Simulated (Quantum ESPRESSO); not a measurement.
# S K ELNES/XANES of Cu2S (Fm-3m) from DFT, part 2 of 3

What does one-electron theory with a core hole give for the S K edge of Cu2S (Fm-3m)?

Quantum ESPRESSO 7.5; X-ray absorption near-edge structure, plane-wave PAW LDA, one-electron final states by a Lanczos continued fraction.

So far. Step 2 (Ground state of the crystal): The mesh shows no gap, so the system is treated as a metal and the core electron is put at the Fermi level (neutral cell). Step 3 (Spectrum without a core hole, S atom 3): Main maxima below 24 eV (height): 4.2 eV (2.08), 5.2 eV (2.09), 7.0 eV (1.48), 8.0 eV (1.31), 12.3 eV (0.99) and 14.7 eV (1.38). A K edge sees empty p states on the absorber.

### 6. The atom with a core hole

Level of this step: all-electron atom with a core hole and its PAW potential, LDA, scalar-relativistic (Quantum ESPRESSO).

The frozen core must hold the hole, so the absorber gets a data set of its own.

Input file S.lda-nl-kjpaw-1sch.ld1.in:

```
&input
   title='S', zed=16., rel=1, iswitch=3, dft='PZ',
   config='1s1 2s2 2p6 3s2 3p5 3d-1'
/
&inputp
   file_pseudopw='S.lda-nl-kjpaw-1sch.UPF', author='',
   lpaw=.true.,
   pseudotype=3,
   lloc=2,
   which_augfun='PSQ',
   rmatch_augfun_nc=.true.,
   nlcc=.true.,
   new_core_ps=.true.,
   rcore=1.5,
   tm=.true.,
   zval=7,
   lgipaw_reconstruction=.true., use_paw_as_gipaw=.true.
/
5
3S  1  0  2.00  0.00  1.50  1.70  0.0
3S  1  0  0.00  6.00  1.50  1.70  0.0
3P  2  1  5.00  0.00  1.50  1.70  0.0
3P  2  1  0.00  3.00  1.50  1.70  0.0
3D  3  2  0.00  1.50  1.60  1.60  0.0
```

On the command line:

```bash
$ ld1.x < S.lda-nl-kjpaw-1sch.ld1.in > S.lda-nl-kjpaw-1sch.ld1.out
```

The program printed:

```text
     [... banner and references ...]
PAW data will be used for GIPAW calculation
     --------------------------- All-electron run ----------------------------

     S
     scalar relativistic calculation

     atomic number is 16.00
     dft =PZ   lsd =0 sic =0 latt =0  beta=0.20 tr2=1.0E-14
     Exchange-correlation= PZ
                           (   1   1   0   0   0   0   0)
     mesh =1151 r(mesh) =  99.72449 a.u. xmin = -7.00 dx = 0.01250
     1 Ry =  13.60569312 eV, c = 137.03599908

     n l     nl                  e(Ry)          e(Ha)          e(eV)
     1 0     1S 1( 1.00)      -188.2481       -94.1240     -2561.2453
     2 0     2S 1( 2.00)       -17.7543        -8.8771      -241.5591
     2 1     2P 1( 6.00)       -14.1126        -7.0563      -192.0117
[...]
final scf error:  5.9E-15 reached in  31 iterations

     Etot =    -614.015646 Ry,    -307.007823 Ha,   -8354.108453 eV

     Ekin =     615.127413 Ry,     307.563707 Ha,    8369.234816 eV
     Encl =   -1500.848416 Ry,    -750.424208 Ha,  -20420.082973 eV
     Eh   =     312.508739 Ry,     156.254369 Ha,    4251.897998 eV
     Exc  =     -40.803382 Ry,     -20.401691 Ha,    -555.158293 eV

     normalization and overlap integrals

     s(1S/1S) =  1.000000  <r> =   0.0954  <r2> =    0.0122  r(max) =   0.0625
     s(1S/2S) = -0.001135
     s(1S/3S) = -0.000363
     s(2S/2S) =  1.000000  <r> =   0.4577  <r2> =    0.2488  r(max) =   0.3734
     s(2S/3S) = -0.000195
     s(2P/2P) =  1.000000  <r> =   0.4094  <r2> =    0.2087  r(max) =   0.3019
     s(2P/3P) = -0.000144
     s(3S/3S) =  1.000000  <r> =   1.5705  <r2> =    2.8774  r(max) =   1.3033
     s(3P/3P) =  1.000000  <r> =   1.8394  <r2> =    4.0846  r(max) =   1.4225

[...]
final scf error:  5.9E-15 reached in  31 iterations

     Etot =    -614.015646 Ry,    -307.007823 Ha,   -8354.108453 eV

     Ekin =     615.127413 Ry,     307.563707 Ha,    8369.234816 eV
     Encl =   -1500.848416 Ry,    -750.424208 Ha,  -20420.082973 eV
     Eh   =     312.508739 Ry,     156.254369 Ha,    4251.897998 eV
     Exc  =     -40.803382 Ry,     -20.401691 Ha,    -555.158293 eV

     normalization and overlap integrals

     s(1S/1S) =  1.000000  <r> =   0.0954  <r2> =    0.0122  r(max) =   0.0625
     s(1S/2S) = -0.001135
     s(1S/3S) = -0.000363
     s(2S/2S) =  1.000000  <r> =   0.4577  <r2> =    0.2488  r(max) =   0.3734
     s(2S/3S) = -0.000195
     s(2P/2P) =  1.000000  <r> =   0.4094  <r2> =    0.2087  r(max) =   0.3019
     s(2P/3P) = -0.000144
     s(3S/3S) =  1.000000  <r> =   1.5705  <r2> =    2.8774  r(max) =   1.3033
     s(3P/3P) =  1.000000  <r> =   1.8394  <r2> =    4.0846  r(max) =   1.4225

     ------------------------ End of All-electron run ------------------------

     ---------------------- Testing the pseudopotential ----------------------

     S
     scalar relativistic calculation

     atomic number is 16.00   valence charge is  7.00
     dft = SLA  PZ   NOGX NOGC   lsd =0 sic =0 latt =0  beta=0.20 tr2=1.0E-14
     mesh =1151 r(mesh) =  99.72449 xmin = -7.00 dx = 0.01250

     n l     nl             e AE (Ry)        e PS (Ry)    De AE-PS (Ry)
     1 0     3S   1( 2.00)       -1.45077       -1.45078        0.00000
     2 1     3P   1( 5.00)       -0.64806       -0.64807        0.00000

     eps = 1.5E-17  iter =  4

     Etot =    -614.015646 Ry,    -307.007823 Ha,   -8354.108453 eV
     Etotps =   -63.747696 Ry,     -31.873848 Ha,    -867.331583 eV

     Ekin =      38.094790 Ry,      19.047395 Ha,     518.306018 eV
     Encl =     -86.334792 Ry,     -43.167396 Ha,   -1174.644681 eV
     Ehrt =      25.295685 Ry,      12.647842 Ha,     344.165322 eV
     Ecxc =     -40.803378 Ry,     -20.401689 Ha,    -555.158243 eV
     (Ecc =      -0.176558 Ry,      -0.088279 Ha,      -2.402190 eV)

     ---------------------- End of pseudopotential test ----------------------
```

Elapsed: 0.86 s, on 1 MPI rank of Intel Xeon 6975P-C (Granite Rapids), shared host; peak memory 0.12 GiB.

Removing the core electron and adding it to the valence shell costs the free atom 2471.4 eV.

### 7. Supercell with XCH, S atom 3

The holes are 5.6 Å apart. The excited electron is kept in the cell, where it fills the lowest empty states and screens the hole.

Input file scf.in:

```
&control
   calculation='scf', prefix='x', pseudo_dir='../pp', outdir='tmp', tprnfor=.true.
/
&system
   ibrav=0, nat=12, ntyp=3, nbnd=70
   ecutwfc=46, ecutrho=260
   occupations='smearing', smearing='mv', degauss=0.015
/
&electrons
   conv_thr=1.2e-07, electron_maxstep=120
   mixing_beta=0.5
/
ATOMIC_SPECIES
Cu 1.0 Cu.lda-dn-kjpaw.UPF
S0 1.0 S.lda-nl-kjpaw-1sch.UPF
S 1.0 S.lda-nl-kjpaw.UPF
CELL_PARAMETERS angstrom
  0.00000000 -5.55295600 0.00000000
  -5.55295600 0.00000000 0.00000000
  0.00000000 0.00000000 -5.55295600
ATOMIC_POSITIONS crystal
Cu   0.75000000 0.75000000 0.75000000
Cu   0.25000000 0.75000000 0.25000000
Cu   0.75000000 0.25000000 0.25000000
Cu   0.25000000 0.25000000 0.75000000
Cu   0.25000000 0.25000000 0.25000000
Cu   0.75000000 0.25000000 0.75000000
Cu   0.25000000 0.75000000 0.75000000
Cu   0.75000000 0.75000000 0.25000000
S0   0.00000000 0.00000000 0.00000000
S    0.50000000 0.00000000 0.50000000
S    0.00000000 0.50000000 0.50000000
S    0.50000000 0.50000000 0.00000000
K_POINTS automatic
5 5 5 0 0 0
```

On the command line:

```bash
$ OMP_NUM_THREADS=1 mpirun --oversubscribe --bind-to none -np 4 pw.x -nk 4 -in scf.in > scf.out
```

The program printed:

```text
     [... banner and references ...]
[banner, memory and clock lines left out]
using ibrav=0 with symmetry is DISCOURAGED, use correct ibrav instead

     G-vector sticks info

     bravais-lattice index     =            0
     lattice parameter (alat)  =      10.4936  a.u.
     unit-cell volume          =    1155.4983 (a.u.)^3
     number of atoms/cell      =           12
     number of atomic types    =            3
     number of electrons       =       113.00
     number of Kohn-Sham states=           70
     kinetic-energy cutoff     =      46.0000  Ry
     charge density cutoff     =     260.0000  Ry
     scf convergence threshold =      1.2E-07
     mixing beta               =       0.5000
     number of iterations used =            8  plain     mixing
     Exchange-correlation= SLA  PZ   NOGX NOGC
                           (   1   1   0   0   0   0   0)

     celldm(1)=  10.493566  celldm(2)=   0.000000  celldm(3)=   0.000000
     celldm(4)=   0.000000  celldm(5)=   0.000000  celldm(6)=   0.000000

     crystal axes: (cart. coord. in units of alat)
               a(1) = (   0.000000  -1.000000   0.000000 )
               a(2) = (  -1.000000   0.000000   0.000000 )
               a(3) = (   0.000000   0.000000  -1.000000 )

     reciprocal axes: (cart. coord. in units 2 pi/alat)
               b(1) = ( -0.000000 -1.000000 -0.000000 )
               b(2) = ( -1.000000 -0.000000 -0.000000 )
               b(3) = ( -0.000000 -0.000000 -1.000000 )

     PseudoPot. #1 for Cu:     Pseudo is Projector augmented-wave + core cor, Zval = 11.0

     ../pp/S.lda-nl-kjpaw-1sch.UPF
     Pseudo is Projector augmented-wave + core cor, Zval =  7.0
[...]
Davidson diagonalization with overlap
     ethr =  2.19E-09,  avg # of iterations =  2.0

     End of self-consistent calculation

          k =-0.0000-0.0000-0.0000 (  6043 PWs)   bands (ev):

    -7.1388  -4.5014  -3.6420  -3.6420   2.0044   2.0044   2.0044   3.8364
     3.8364   3.8364   4.8628   4.8628   4.8628   5.0958   5.0958   5.0958
     6.6001   6.6001   6.6784   6.6784   6.6784   6.7048   6.7048   6.7172
[...]
8.5541   8.5541   8.6799   8.6799   8.6799   8.9811  10.1379  10.1379
    10.1379  11.7965  12.0928  12.0928  12.2532  12.2532  12.2532  13.6783
    13.6783  13.6783  16.7518  16.7518  16.7518  19.0347

     [... bands of 9 further k-points ...]

     the Fermi energy is    11.0889 ev

!    total energy              =   -1919.11930450 Ry
     total all-electron energy =    -29441.031083 Ry
     estimated scf accuracy    <       0.00000008 Ry
     smearing contrib. (-TS)   =      -0.00239612 Ry
     internal energy E=F+TS    =   -1919.11690839 Ry

     The total energy is F=E-TS. E is the sum of the following terms:
     one-electron contribution =    -328.63445296 Ry
     hartree contribution      =     306.97299515 Ry
     xc contribution           =    -372.86552671 Ry
     ewald contribution        =    -675.95832089 Ry
     one-center paw contrib.   =    -848.63160298 Ry

     convergence has been achieved in   8 iterations

     Forces acting on atoms (cartesian axes, Ry/au):

     atom    1 type  1   force =     0.01265669    0.01265669    0.01265669
     atom    2 type  1   force =     0.01265669   -0.01265669   -0.01265669
     atom    3 type  1   force =    -0.01265669    0.01265669   -0.01265669
[...]
atom   11 type  3   force =    -0.00000000   -0.00000000   -0.00000000
     atom   12 type  3   force =    -0.00000000   -0.00000000   -0.00000000

     Total force =     0.062005     Total SCF correction =     0.000686

     XML data file, charge density, pseudopotentials, collected wavefunctions
```

Run time: 19 s. Hardware: 4 MPI ranks; peak memory 0.2 GiB.

Energy with the hole: -400565.634 eV, cores included.

### 8. Spectrum with XCH, S atom 3

The Lanczos recursion gives the spectrum without computing empty bands; each polarisation needs a run of its own on the full k mesh. xe0 is set between filled and empty states, and states below it are cut, here at the Fermi level, which holds the excited electron. The file of filecore holds the core orbital, taken from the hole-free data set.

Input file xspectra.in:

```
&input_xspectra
   calculation='xanes_dipole', edge='K'
   prefix='x', outdir='tmp', xiabs=2, xe0=11.0889
   xonly_plot=.false., x_save_file='xanes.sav'
   xniter=3000, xcheck_conv=20, xerror=0.005
   xcoordcrys=.false., xepsilon(1)=1, xepsilon(2)=0, xepsilon(3)=0
/
&plot
   xnepoint=413, xemin=-10, xemax=45, terminator=.true., cut_occ_states=.true.
   xgamma=0.4
/
&pseudos
   filecore='../S.wfc'
/
&cut_occ
   cut_desmooth=0.1, cut_stepl=0.05, cut_stepu=0.05, cut_ierror=1e-5
/
6 6 6 0 0 0
```

On the command line:

```bash
$ OMP_NUM_THREADS=1 mpirun --oversubscribe --bind-to none -np 4 xspectra.x -nk 4 -in xspectra.in > xspectra.out
```

The program printed:

```text
     [... banner and references ...]
Reading input_file

     calculation: xanes_dipole

     xepsilon  [cartesian coordinates]:   1.000000   0.000000   0.000000

     xonly_plot: FALSE
        => complete calculation: Lanczos + spectrum plot

     filecore (core-wavefunction file): ../S.wfc

     main plot parameters:
        cut_occ_states: TRUE
        gamma_mode:  constant
        -> using xgamma [eV]:  0.40
        xemin [eV]: -10.00
        xemax [eV]:  45.00
        xnepoint:  413
        xe0 [eV]:  11.088900 (energy zero read in input file)

     WARNING: variable ef_r is obsolete

                      Reading SCF save directory: x.save

     tmp/x.save/

     Exchange-correlation= PZ
                           (   1   1   0   0   0   0   0)

     G-vector sticks info

                           Getting the Fermi energy

     From SCF save directory:
        ehomo [eV]:   11.3485 (highest occupied level)
        elumo [eV]:   11.4994 (lowest occupied level)
        ef    [eV]:   11.3485

     -> ef (in eV) will be written in x_save_file

                           Energy zero of the spectrum

     -> ef will NOT be used as energy zero of the spectrum
       (because xe0 read in input file)

     G-vector sticks info

     bravais-lattice index     =            0
     lattice parameter (alat)  =      10.4936  a.u.
     unit-cell volume          =    1155.4983 (a.u.)^3
     number of atoms/cell      =           12
     number of atomic types    =            3
     number of electrons       =       113.00
     number of Kohn-Sham states=           70
     kinetic-energy cutoff     =      46.0000  Ry
     charge density cutoff     =     260.0000  Ry
     Exchange-correlation= PZ
                           (   1   1   0   0   0   0   0)

     celldm(1)=  10.493566  celldm(2)=   0.000000  celldm(3)=   0.000000
     celldm(4)=   0.000000  celldm(5)=   0.000000  celldm(6)=   0.000000

     crystal axes: (cart. coord. in units of alat)
               a(1) = (   0.000000  -1.000000   0.000000 )
               a(2) = (  -1.000000   0.000000   0.000000 )
               a(3) = (   0.000000   0.000000  -1.000000 )

     reciprocal axes: (cart. coord. in units 2 pi/alat)
               b(1) = ( -0.000000 -1.000000 -0.000000 )
               b(2) = ( -1.000000 -0.000000 -0.000000 )
               b(3) = ( -0.000000 -0.000000 -1.000000 )

     PseudoPot. #1 for Cu:     Pseudo is Projector augmented-wave + core cor, Zval = 11.0

     ../pp/S.lda-nl-kjpaw-1sch.UPF
     Pseudo is Projector augmented-wave + core cor, Zval =  7.0
     Shape of augmentation charge: PSQ
     Using radial grid of 1151 points,  4 beta functions with:
                l(1) =   0
                l(2) =   0
                l(3) =   1
                l(4) =   1
     Q(r) pseudized with 0 coefficients

     ../pp/S.lda-nl-kjpaw.UPF
     Pseudo is Projector augmented-wave + core cor, Zval =  6.0
     Shape of augmentation charge: PSQ
     Using radial grid of 1151 points,  4 beta functions with:
                l(1) =   0
                l(2) =   0
                l(3) =   1
                l(4) =   1
     Q(r) pseudized with 0 coefficients

     atomic species   valence    mass     pseudopotential
     Cu               11.00     1.00000     Cu( 1.00)
     S0                7.00     1.00000     S ( 1.00)
     S                 6.00     1.00000     S ( 1.00)

     48 Sym. Ops., with inversion, found

   Cartesian axes

     site n.     atom                  positions (alat units)
         1        Cu     tau(   1) = (  -0.7500000  -0.7500000  -0.7500000  )
         2        Cu     tau(   2) = (  -0.7500000  -0.2500000  -0.2500000  )
         3        Cu     tau(   3) = (  -0.2500000  -0.7500000  -0.2500000  )
         4        Cu     tau(   4) = (  -0.2500000  -0.2500000  -0.7500000  )
         5        Cu     tau(   5) = (  -0.2500000  -0.2500000  -0.2500000  )
         6        Cu     tau(   6) = (  -0.2500000  -0.7500000  -0.7500000  )
         7        Cu     tau(   7) = (  -0.7500000  -0.2500000  -0.7500000  )
         8        Cu     tau(   8) = (  -0.7500000  -0.7500000  -0.2500000  )
         9        S0     tau(   9) = (   0.0000000   0.0000000   0.0000000  )
        10        S      tau(  10) = (   0.0000000  -0.5000000  -0.5000000  )
        11        S      tau(  11) = (  -0.5000000   0.0000000  -0.5000000  )
        12        S      tau(  12) = (  -0.5000000  -0.5000000   0.0000000  )

     number of k points=   216  Marzari-Vanderbilt smearing, width (Ry)=  0.0150

     Number of k-points >= 100: set verbosity='high' to print them.

     Dense  grid:    81793 G-vectors     FFT dimensions: (  54,  54,  54)

     Smooth grid:    48693 G-vectors     FFT dimensions: (  45,  45,  45)

     The potential is recalculated from file :
     tmp/x.save/charge-density

     Starting wfcs are   88 atomic wfcs
     Checking if some PAW data can be deallocated...

               Reading core wavefunction file for the absorbing atom

     ../S.wfc successfully read

                              Attributing the PAW radii
                     for the absorbing atom [units: Bohr radius]

        PAW proj 1: r_paw(l= 0)= 2.55  (1.5*r_cut)
        PAW proj 2: r_paw(l= 0)= 2.55  (1.5*r_cut)
        PAW proj 3: r_paw(l= 1)= 2.55  (1.5*r_cut)
        PAW proj 4: r_paw(l= 1)= 2.55  (1.5*r_cut)

        NB: The calculation will not necessary use all these r_paw values.
            - For a edge in the electric-dipole approximation,
              only the r_paw(l=1) values are used.
            - For a K edge in the electric-quadrupole approximation,
              only the r_paw(l=2) values are used.

            - For a L2 or L3 edge in the electric-quadrupole approximation,

              all projectors (s, p and d) are used.

                          Starting XANES calculation
                     in the electric dipole approximation

     Method of calculation based on the Lanczos recursion algorithm
        - STEP 1: Construction of a kpoint-dependent Lanczos basis,
          in which the Hamiltonian is tridiagonal (each 'iter'
          corresponds to the calculation of one more Lanczos vector)
        - STEP 2: Calculation of the cross-section as a continued fraction
          averaged over the k-points.

     ... Begin STEP 1 ...

        Radial transition matrix element(s) used in the calculation of the
        initial vector of the Lanczos basis (|tilde{phi}_abs> normalized)
        | For PAW proj. (l=1) #1: radial matrix element =   0.020214495
        | For PAW proj. (l=1) #2: radial matrix element =   0.028470800

NB: the    54 k-point are not all listed below because npool=  4
        |-------------------------------------------------------------
        ! k-point #     1:  (-0.0000, -0.0000, -0.0000),  0.0093,   1
        |-------------------------------------------------------------
 okvan= T
        |   Norm of the initial Lanczos vector: 0.19042811E-01
        |   Estimated error at iter     20:   1.00597124
        |   Estimated error at iter     40:   0.57694114
        |   Estimated error at iter     60:   0.45550807
        |   Estimated error at iter     80:   0.11038227
        |   Estimated error at iter    100:   0.02337197
        !   => CONVERGED at iter    120 with error=  0.00265646
        |-------------------------------------------------------------
        ! k-point #     2:  (-0.0000, -0.0000, -0.1667),  0.0093,   1
        |-------------------------------------------------------------
 okvan= T
        |   Norm of the initial Lanczos vector: 0.19044816E-01
[...]
!   => CONVERGED at iter    260 with error=  0.00409243
        |-------------------------------------------------------------
     [... 51 further k-points ...]
        ! k-point #    54:  (-0.3333, -0.1667, -0.8333),  0.0093,   1
        |-------------------------------------------------------------
 okvan= T
        |   Norm of the initial Lanczos vector: 0.19044124E-01
[...]
|   Estimated error at iter    280:   0.01298699
        |   Estimated error at iter    300:   0.01461648
        |   Estimated error at iter    320:   0.00972400
        !   => CONVERGED at iter    340 with error=  0.00311691

     Results of STEP 1 successfully written in x_save_file
     x_save_file name:
     ->  xanes.sav
     x_save_file version:  2

     ... End STEP 1 ...

     ... Begin STEP 2 ...

     The spectrum is calculated using the following parameters:
        xe0 [eV]:   11.0889
        the occupied states are elimintate from the spectrum
        xemin [eV]: -10.00
        xemax [eV]:  45.00
        xnepoint:  413
        constant broadening parameter [eV]:    0.400
        Core level energy [eV]:  -2472.
         (from electron binding energy of neutral atoms in X-ray data booklet)

     Cross-section successfully written in xanes.dat

     ... End STEP 2 ...

                                END JOB XSpectra
```

It took 87 s on 4 MPI ranks; peak memory 0.13 GiB.

The S K spectrum, S atom 3, excited-electron core hole (neutral cell) (energy from the energy zero of the input (xe0, at the border of filled and empty states); intensity scaled to a mean of 1 over the first 20 eV; the points at xe0, where the cut of filled states can leave a spike, are interpolated):

```tsv
E (eV)	intensity
-2.00	0.07
-1.25	0.10
-0.50	0.19
0.25	0.57
1.00	0.92
1.75	1.20
2.50	1.76
3.25	2.24
4.00	1.88
4.75	1.70
5.50	1.53
6.25	0.98
7.00	0.91
7.75	0.71
8.50	0.67
9.25	0.62
10.00	0.61
10.75	0.86
11.50	1.04
12.25	1.01
13.00	1.15
13.75	1.24
14.50	0.89
15.25	0.71
16.00	0.57
16.75	0.65
17.50	0.63
18.25	0.58
19.00	0.67
19.75	0.56
20.50	0.76
21.25	0.55
22.00	0.57
22.75	0.64
23.50	1.17
24.25	1.26
25.00	1.25
25.75	1.13
26.50	0.95
27.25	0.76
28.00	0.74
28.75	0.73
29.50	0.80
30.25	0.87
31.00	1.04
31.75	0.94
```

Main maxima below 24 eV (height): 3.1 eV (2.34), 5.2 eV (1.67), 7.1 eV (0.92), 13.8 eV (1.24), 17.0 eV (0.70) and 20.6 eV (0.78). 

The total-energy difference is 2475.64 eV. One term is added: -16.82 eV, since the hole is spin-paired here and a spin-polarised one costs that much less in the free atom (computed apart). The photon energy is then 2458.82 eV. The functional leaves an error in such absolute values: in the free atom LDA prices this hole 9.1 eV below PBE (computed apart), and PBE is itself good to a few eV.

(Part 2 of 3 ends here.)

[Banner, clock and machine lines of the logs are left out without a mark of their own.]

[Logs are printed without paths, hosts, clocks, repeated set-up lines and the standing remarks that a program may print on its own settings, such as how far it seeks lower states.]

[Hosts, paths, dates, database ids (printed as entryN), source tags and the programs' standing remarks are cut or masked in the printed files.]

[Lists of maxima count a maximum above −3 eV only where it reaches 4 % of the highest in the window and stands out from its surroundings by 2 % of it (1.5 % where it reaches 55 %); shoulders and weaker maxima are passed over, and of the rest the first, up to two pre-edge ones and the few strongest are named.]
